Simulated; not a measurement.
**Formation energy and levels of the self-interstitial Sr_i (6-fold void) in SrAl2S4 (Cccm)**

Aim: at which Fermi levels does Sr_i (6-fold void) in SrAl2S4 (Cccm) change its charge? The model is a cell of 56 host atoms with 1 Sr put in.

Program: an electronic-structure code. Level of theory: place-levels on PBEsol runs: charge-transition levels and formation energies with image-charge correction and potential alignment at the atomic sites. Results are calculated unless marked as measured.

## (1) The structure

The cell holds 57 atoms: 9 Sr, 16 Al and 32 S. Cell: a = 14.695 Å, b = 11.978 Å, c = 11.937 Å, α = 75.8°, β = 52.2°, γ = 52.0°. It derives from SrAl2S4 (space group Cccm). Nearest the centre at fractional (0.356, 0.370, 0.130): Sr57 at 0.00 Å, S49 at 2.93 Å, S33 at 2.94 Å, Sr5 at 2.97 Å, Sr8 at 2.97 Å, S37 at 3.02 Å, S54 at 3.07 Å, S51 at 3.18 Å.

Known beforehand: the electronic dielectric constant, (5.15, 4.65, 4.64), and the static one, (9.32, 8.46, 7.92), from a response run on this crystal (DFPT, PBEsol) at that run's own cell.

The cell's shortest repeat is 11.8 Å.

## (2) Charge states

Levels follow from differences of total energies between charge states, each relaxed by itself.

Each atom starts 0.05 Å or so off its site in a random direction. Forces are taken at one point at (¼, ¼, ¼). The cell holds 1 electron more than the neutral one, with a uniform background that keeps it neutral on the whole. The electron count is odd, so at least one spin is unpaired; this run locks the moment at 1 μB.

The sampling was tested on the host first: at the k-points planned (1x1x1 shifted 0.25 0.25 0.25) its energy lies 0.001 eV an atom from the dense-mesh value, under the bound of 0.02 eV set for this test; that bounds the host's error, not the defect's.

One state's input; the others differ in charge, spin, start and seed, and in occupations where the table says so.

Contents of qm1_M1.relax/input.yaml:

```yaml
crystal:
  lattice:
    - [0.0, 10.36681709, 10.41477452]
    - [5.91708563, 0.0, 10.41477452]
    - [5.91708563, 10.36681709, 0.0]
  atoms:
    - { symbol: Sr, position: [0.375, 0.875, 0.125] }
    - { symbol: Sr, position: [0.375, 0.875, 0.625] }
[... 2 atom lines left out ...]
    - { symbol: Sr, position: [0.125, 0.625, 0.375] }
[... 2 atom lines left out ...]
    - { symbol: Sr, position: [0.625, 0.125, 0.875] }
[... 2 atom lines left out ...]
    - { symbol: Al, position: [0.61860939, 0.38139061, 0.11981368] }
    - { symbol: Al, position: [0.61860939, 0.38139061, 0.61981368] }
[... 1 atom line left out ...]
    - { symbol: Al, position: [0.38139061, 0.61860939, 0.88018632] }
[... 2 atom lines left out ...]
    - { symbol: Al, position: [0.36981368, 0.13018632, 0.36860939] }
    - { symbol: Al, position: [0.36981368, 0.13018632, 0.86860939] }
    - { symbol: Al, position: [0.86981368, 0.63018632, 0.36860939] }
[... 1 atom line left out ...]
    - { symbol: Al, position: [0.13018632, 0.36981368, 0.13139061] }
    - { symbol: Al, position: [0.13018632, 0.36981368, 0.63139061] }
    - { symbol: Al, position: [0.63018632, 0.86981368, 0.13139061] }
[... 1 atom line left out ...]
    - { symbol: S, position: [0.32363615, 0.67636385, 0.09106717] }
[... 6 atom lines left out ...]
    - { symbol: S, position: [0.67636385, 0.32363615, 0.90893283] }
    - { symbol: S, position: [0.34106717, 0.15893283, 0.07363615] }
[... 3 atom lines left out ...]
    - { symbol: S, position: [0.15893283, 0.34106717, 0.42636385] }
[... 11 atom lines left out ...]
    - { symbol: S, position: [0.08256904, 0.58256904, 0.16743096] }
[... 1 atom line left out ...]
    - { symbol: S, position: [0.58256904, 0.08256904, 0.16743096] }
[... 1 atom line left out ...]
    - { symbol: S, position: [0.41743096, 0.41743096, 0.33256904] }
    - { symbol: S, position: [0.41743096, 0.41743096, 0.83256904] }
[... 2 atom lines left out ...]
    - { symbol: Sr, position: [0.356364, 0.370336, 0.129664] }
  host:
    repeats: [1, 1, 1]
    atoms:
      - { symbol: Sr, position: [0.375, 0.875, 0.125] }
      - { symbol: Sr, position: [0.375, 0.875, 0.625] }
      # ... 54 more atoms of the perfect host
total_charge: -1
basis:
  ecutwfc: 420
  xc_grid: 2
hamiltonian:
  xc: pbesol
kpoints:
  mp_grid: { grid: [1, 1, 1], shift: [0.25, 0.25, 0.25] }
magnetization:
  spin_polarized: true
  initial_magnetization: 1
  spin_locking: { lock_magnetization: hard }
scf:
  occupations: { method: fixed }
  max_iter: 100
output:
  forces: true
  charged_corrections:
    epsilon: [5.15, 4.65, 4.64]
    static_epsilon: [9.32, 8.46, 7.92]
    defect_position: [0.356364, 0.370336, 0.129664]
relax:
  f_tol: 0.02
  max_steps: 80
  random_displacement: { amplitude: 0.05, seed: 2709 }
checkpoint:
  write: "../qm1_M1.relax.run"
  compress: false
  write_wavefunctions: true
  write_every: 100000
```

Launch:

```bash
$ dft run input.yaml --threads 4 --pin off --max-ram 7536MiB --backend cpu --events-out ev --progress --plain --runs-dir out
```

Defect states can disperse in a cell of this size, so the energy is taken again at a 2×2×2 shifted mesh, on the relaxed structure.

The run of this state that the levels use, under PBEsol:

Contents of qm1_M1.point/input.yaml:

```yaml
crystal:
  checkpoint: "../qm1_M1.relax.run"
  host: checkpoint
total_charge: -1
basis:
  ecutwfc: 420
  xc_grid: 2
hamiltonian:
  xc: pbesol
kpoints:
  mp_grid: { grid: [2, 2, 2], shift: [0.5, 0.5, 0.5] }
magnetization:
  spin_polarized: true
  initial_magnetization: 1
  spin_locking: { lock_magnetization: hard }
scf:
  occupations: { method: fermi_dirac, width: 0.01 }
  max_iter: 100
output:
  forces: true
  eigenvalues: true
  charged_corrections:
    epsilon: [5.15, 4.65, 4.64]
    static_epsilon: [9.32, 8.46, 7.92]
    defect_position: [0.356364, 0.370336, 0.129664]
  eigenstates: { localisation: true }
  populations: true
  efg: {}
checkpoint:
  read: "../qm1_M1.relax.run"
  write: "../qm1_M1.point.run"
  compress: false
  write_wavefunctions: false
  write_every: 100000
```

Relaxations under PBEsol at one point at (¼, ¼, ¼); times on 4 threads of Intel Xeon 6975P-C (Granite Rapids), shared host:

| charge | moment (μB) | occupations | outcome | steps | largest displacement against the far atoms (Å) | time |
| --- | --- | --- | --- | --- | --- | --- |
| −1 | 1 | fixed | converged | 7 | 0.62 | 2 min |
| 0 | 0 | fixed | converged | 9 | 0.61 | 62 s |
| +1 | 1 | fixed | converged | 6 | 0.58 | 87 s |
| +2 | 0 | fixed | converged | 7 | 0.57 | 47 s |
| 0 | 2 | fixed | converged | 7 | 0.61 | 94 s |

Single points under PBEsol at a 2×2×2 shifted mesh; times on 4 threads of Intel Xeon 6975P-C (Granite Rapids), shared host:

| charge | moment (μB) | occupations | outcome | time |
| --- | --- | --- | --- | --- |
| −1 | 1 | fermi-dirac | converged | 2 min |
| 0 | 0 | fermi-dirac | converged | 49 s |
| +1 | 1 | fermi-dirac | converged | 1.7 min |
| +2 | 0 | fermi-dirac | converged | 38 s |
| 0 | 2 | fermi-dirac | converged | 1.9 min |

Distances (Å) from Sr57 to the nearest atoms after relaxation with PBEsol:

| charge | moment (μB) | 1. | 2. | 3. | 4. | 5. | 6. |
| --- | --- | --- | --- | --- | --- | --- | --- |
| −1 | 1 | S 3.05 | S 3.07 | S 3.09 | S 3.09 | S 3.10 | S 3.11 |
| 0 | 0 | S 3.05 | S 3.07 | S 3.08 | S 3.09 | S 3.10 | S 3.11 |
| 0 | 2 | S 3.06 | S 3.07 | S 3.07 | S 3.08 | S 3.11 | S 3.11 |
| +1 | 1 | S 3.06 | S 3.06 | S 3.07 | S 3.07 | S 3.11 | S 3.11 |
| +2 | 0 | S 3.04 | S 3.04 | S 3.04 | S 3.04 | S 3.09 | S 3.09 |

## (3) Placing the levels, PBEsol

A charged cell interacts with its images and the background, and its potential has another zero than the host's. place-levels removes the first by a point-charge model, screened by the static dielectric constant since the ions have relaxed around the charge, and the second by comparing potentials at atoms far from the defect.

The host is a run of the defect-free crystal in the same cutoffs, grids and k-points, so that basis and sampling errors cancel in part in the differences. Its band edges come from a run of the primitive cell that searches the zone for them. The host is run in a cell of 28 atoms on a matching mesh. Chemical potentials are energies per atom of Sr (fcc), run with the same functional and cutoff.

Contents of levels.point.yaml:

```yaml
host:
  run: host.point.run
  levels_from: { run: edges.point.run }
states: [qm1_M1.point.run, q0.point.run, qp1_M1.point.run, qp2.point.run, q0_M2.point.run]
geometry_from:
  qm1_M1.point.run: qm1_M1.relax.run
  q0.point.run: q0.relax.run
  qp1_M1.point.run: qp1_M1.relax.run
  qp2.point.run: qp2.relax.run
  q0_M2.point.run: q0_M2.relax.run
  host.point.run: host.relax.run
chemical_potentials:
  Sr:
    energy: -3492.215259
    dataset: "<sha256 of the dataset>"
epsilon: [5.15, 4.65, 4.64]
static_epsilon: [9.32, 8.46, 7.92]
vertical:
  - { from: qm1_M1.point.run, to: qm1_M1.point_neutral.run }
  - { from: qp1_M1.point.run, to: qp1_M1.point_neutral.run }
  - { from: qp2.point.run, to: qp2.point_neutral.run }
```

Launch:

```bash
$ dft place-levels levels.point.yaml -- --threads 4 --pin off --max-ram 7536MiB
```

Numbers of over 12 decimals in the logs are rounded to 6 here.

The log of the run:

```text
[... repeated set-up lines and file paths are left out, and long positions are rounded to six places ...]
(+2/+1) 2.712 eV above the valence edge, 1.089 eV under the conduction edge
(+1/0) 3.608 eV above the valence edge, 0.192 eV under the conduction edge
(0/-1) 3.832 eV above the valence edge (+4.065 eV without the band-filling correction), in the conduction band
formation energy of charge +2: -5.207 eV with the Fermi level at the valence edge
formation energy of charge +1: -2.495 eV with the Fermi level at the valence edge
formation energy of charge 0: +1.113 eV with the Fermi level at the valence edge
formation energy of charge -1: +4.945 eV with the Fermi level at the valence edge
vertical -1 to 0: no energy, since no alignment is typed
  the change from vertical[0].from (qm1_M1.point.run) to vertical[0].to (qm1_M1.point_neutral.run): by its potential at epsilon [5.15, 4.65, 4.64] it stands at 0.306 0.441 0.257, with an rms radius of about 7.1 Å (4.2 3.8 4.3 Å across the planes of the cell's [...]
vertical +1 to 0: no energy, since no alignment is typed
  the change from vertical[1].from (qp1_M1.point.run) to vertical[1].to (qp1_M1.point_neutral.run): by its potential at epsilon [5.15, 4.65, 4.64] it is spread over the cell along a vector, with an rms radius of about 7.7 Å (4.3 4.5 4.5 Å across the planes of [...]
vertical +2 to 0: no energy, since no alignment is typed
  the change from vertical[2].from (qp2.point.run) to vertical[2].to (qp2.point_neutral.run): by its potential at epsilon [5.15, 4.65, 4.64] it stands at 0.350 0.327 0.091, with an rms radius of about 6.5 Å (3.7 3.8 3.8 Å across the planes of the cell's [...]
  edges by pbesol of host.levels_from (edges.point.run), its mesh sampled to repeats of 31.24 Å (the valence edge +0.086 eV and the conduction edge -0.172 eV from those of the host's own run), gap 3.800 eV; the host is sampled to repeats of 23.87 Å
  the defect's cells are sampled to repeats of 23.87 Å, like sampling
  charge +2: -68236.0779 eV with its correction of +1.428 eV, at epsilon [9.32, 8.46, 7.92], aligned at sites: +0.2675 eV, mean over 14 atomic sites at or beyond 5.92 Å from the defect at [0.3564, 0.3703, 0.1297], with +0.000554 for the charge's moments and [...]
  charge +1: -68228.9243 eV with its correction of +0.508 eV, at epsilon [9.32, 8.46, 7.92], aligned at sites: +0.2847 eV, mean over 14 atomic sites at or beyond 5.92 Å from the defect at [0.3564, 0.3703, 0.1297], with +0.000754 for the charge's moments and [...]
  charge 0: +0.000 eV for its dipole among its images, +0.002 omitted
  charge -1: -68212.3674 eV with its correction of -0.162 eV, at epsilon [9.32, 8.46, 7.92], aligned at sites: +0.3856 eV, mean over 14 atomic sites at or beyond 5.92 Å from the defect at [0.3564, 0.3703, 0.1297], with +0.003758 for the charge's moments and [...]
  states[0] (qm1_M1.point.run): levels filled in part (TS 0.001 eV): its energy is of no whole electron's
  charge 0: states[4] (q0_M2.point.run) stands 0.131 eV higher, with a moment of 2.00 μB against 0.00
  states[4] (q0_M2.point.run): levels filled in part (TS 0.002 eV): its energy is of no whole electron's
  of states[3] (qp2.point.run): it parts from the run at its places by a charge that spreads by about 3.8 Å along one vector (1.6 Å or more is wide), by its potential at epsilon [5.15, 4.65, 4.64], taken for that of held ions (one typed too small widens it), [...]
  of states[2] (qp1_M1.point.run): how wide its charge is, is not read beside other atoms or cores, and a band state would take no correction. [...]
  of states[1] (q0.point.run): its displacements don't fall off away from the defect: farther atoms stand 0.076 Å off the host's places. [...]
  of states[0] (qm1_M1.point.run): it parts from the run at its places by a charge that spreads by about 4.3 Å along one vector (1.6 Å or more is wide), by its potential at epsilon [5.15, 4.65, 4.64], taken for that of held ions (one typed too small widens [...]
  of states[4] (q0_M2.point.run): its displacements don't fall off away from the defect: farther atoms stand 0.073 Å off the host's places. [...]
  vertical[0].from (qm1_M1.point.run): levels filled in part (TS 0.001 eV): its energy is of no whole electron's
  of vertical[0].from (qm1_M1.point.run): its displacements don't fall off away from the defect: farther atoms stand 0.074 Å off the host's places. [...]
  of vertical[0].to (qm1_M1.point_neutral.run): its displacements don't fall off away from the defect: farther atoms stand 0.074 Å off the host's places. [...]
  of vertical[1].from (qp1_M1.point.run): its displacements don't fall off away from the defect: farther atoms stand 0.076 Å off the host's places. [...]
  of vertical[1].to (qp1_M1.point_neutral.run): its displacements don't fall off away from the defect: farther atoms stand 0.076 Å off the host's places. [...]
  of vertical[2].from (qp2.point.run): its displacements don't fall off away from the defect: farther atoms stand 0.073 Å off the host's places. [...]
  vertical[2].to (qp2.point_neutral.run): levels filled in part (TS 0.002 eV): its energy is of no whole electron's
  of vertical[2].to (qp2.point_neutral.run): its displacements don't fall off away from the defect: farther atoms stand 0.073 Å off the host's places. [...]
```

The job ended after 0.38 s (4 threads of Intel Xeon 6975P-C (Granite Rapids), shared host).

Under PBEsol the gap is 3.80 eV, (+2/+1) 2.71, (+1/0) 3.61, (0/−1) 3.83 (outside the gap) (with band filling) eV.

Levels between the charges placed, in eV above the valence top:

|  | gap (eV) | (+2/+1) | (+1/0) | (0/−1) |
| --- | --- | --- | --- | --- |
| PBEsol | 3.80 | 2.71 | 3.61 | 3.83 |

Corrections by state:

| charge | moment (μB) | image terms and alignment (eV) | band filling (eV) | ε used | over the lowest of its charge, as the program ranks them, band filling apart (eV) |
| --- | --- | --- | --- | --- | --- |
| +2 | 0.0 | 1.428 | - | principal values (7.92, 8.46, 9.32) | 0.000 |
| +1 | 1.0 | 0.508 | - | principal values (7.92, 8.46, 9.32) | 0.000 |
| 0 | 0.0 | 0.000 | - | - | 0.000 |
| −1 | 1.0 | -0.162 | -0.232 | principal values (7.92, 8.46, 9.32) | 0.000 |
| 0 | 2.0 | 0.000 | - | - | 0.131 |

The charged structures listed were also run neutral, and place-levels reads from each pair, by the potential or the spins, how wide the charge is by which they differ; that can be the carrier of either run.

| charge | rms radius (Å) | spread where it is widest against the cell (Å) | wide from (Å) | reading |
| --- | --- | --- | --- | --- |
| +2 | 6.5 | 3.83 | 1.60 | wide |
| +1 | 7.7 | 4.45 | 1.60 | wide |
| −1 | 7.1 | 4.29 | 1.60 | wide |

The neutral runs of these pairs need not share the spin of the lowest neutral state, and very wide values only mean spread over the cell.

From the program's caveats on the states, each cut to its opening words:

- charge +2: it parts from the run at its places by a charge that spreads by about 3.8 Å along one vector (1.6 Å or more is wide), by its potential at epsilon [5.15, 4.65, [...]
- charge +2, 0 (2 μB): its displacements don't fall off away from the defect: farther atoms stand 0.073 Å off the host's places
- charge +1 (1 μB): how wide its charge is, is not read beside other atoms or cores, and a band state would take no correction
- charge +1 (1 μB), 0: its displacements don't fall off away from the defect: farther atoms stand 0.076 Å off the host's places
- charge −1 (1 μB): it parts from the run at its places by a charge that spreads by about 4.3 Å along one vector (1.6 Å or more is wide), by its potential at epsilon [5.15, 4.65, [...]
- charge −1 (1 μB): a band-filling correction moves a carrier to the host's band edge, which changes its energy by -0.232 eV
- charge −1 (1 μB): the host's ions (past the first shell or, of a walk that freed a part, those that it held) aren't shown at rest: they stand up to 0.147 Å off their sites, 3.44 [...]
- charge −1 (1 μB): its displacements don't fall off away from the defect: farther atoms stand 0.074 Å off the host's places
- charge −1 (1 μB): its moments are held at its close (magnetization.spin_locking), by a field of 0.029 eV a Bohr magneton, and its energy and levels are of the state that this [...]
- charge 0 (2 μB): its moments are held at its close (magnetization.spin_locking), by a field of 0.095 eV a Bohr magneton, and its energy and levels are of the state that this [...]

Chemical potentials of the elements' reference phases, run alike. Formation energies (elemental references), with the Fermi level at the valence top and at the conduction bottom (gap 3.80 eV):

| charge | at valence top (eV) | at conduction bottom (eV) | correction included (eV) |
| --- | --- | --- | --- |
| +2 | -5.21 | 2.39 | 1.43 |
| +1 | -2.50 | 1.30 | 0.51 |
| 0 | 1.11 | 1.11 | 0.00 |
| −1 | 4.95 | 1.15 | -0.39 |

| Fermi level (eV) | lowest formation energy (eV) |
| --- | --- |
| 0.00 | -5.21 |
| 0.35 | -4.52 |
| 0.69 | -3.83 |
| 1.04 | -3.14 |
| 1.38 | -2.45 |
| 1.73 | -1.75 |
| 2.07 | -1.06 |
| 2.42 | -0.37 |
| 2.76 | 0.27 |
| 3.11 | 0.61 |
| 3.45 | 0.96 |
| 3.80 | 1.11 |

[end of part 1 of 2]

[Logs are printed without paths, hosts, clocks, repeated set-up lines and the standing remarks that a program may print on its own settings, such as how far it seeks lower states.]

[Hosts, paths, dates, database ids (printed as entryN), source tags and the programs' standing remarks are cut or masked in the printed files.]

[Where a table of states has a column of steps, it counts the stored structures, which are thinned; the runs took as many ionic steps or more.]

[A defect's name tells the site on which it was built; relaxed atoms can leave that site.]

[For some hosts the program warned that the k-mesh of the response run may be too coarse for force constants and the static dielectric constant; such warnings are not shown here.]
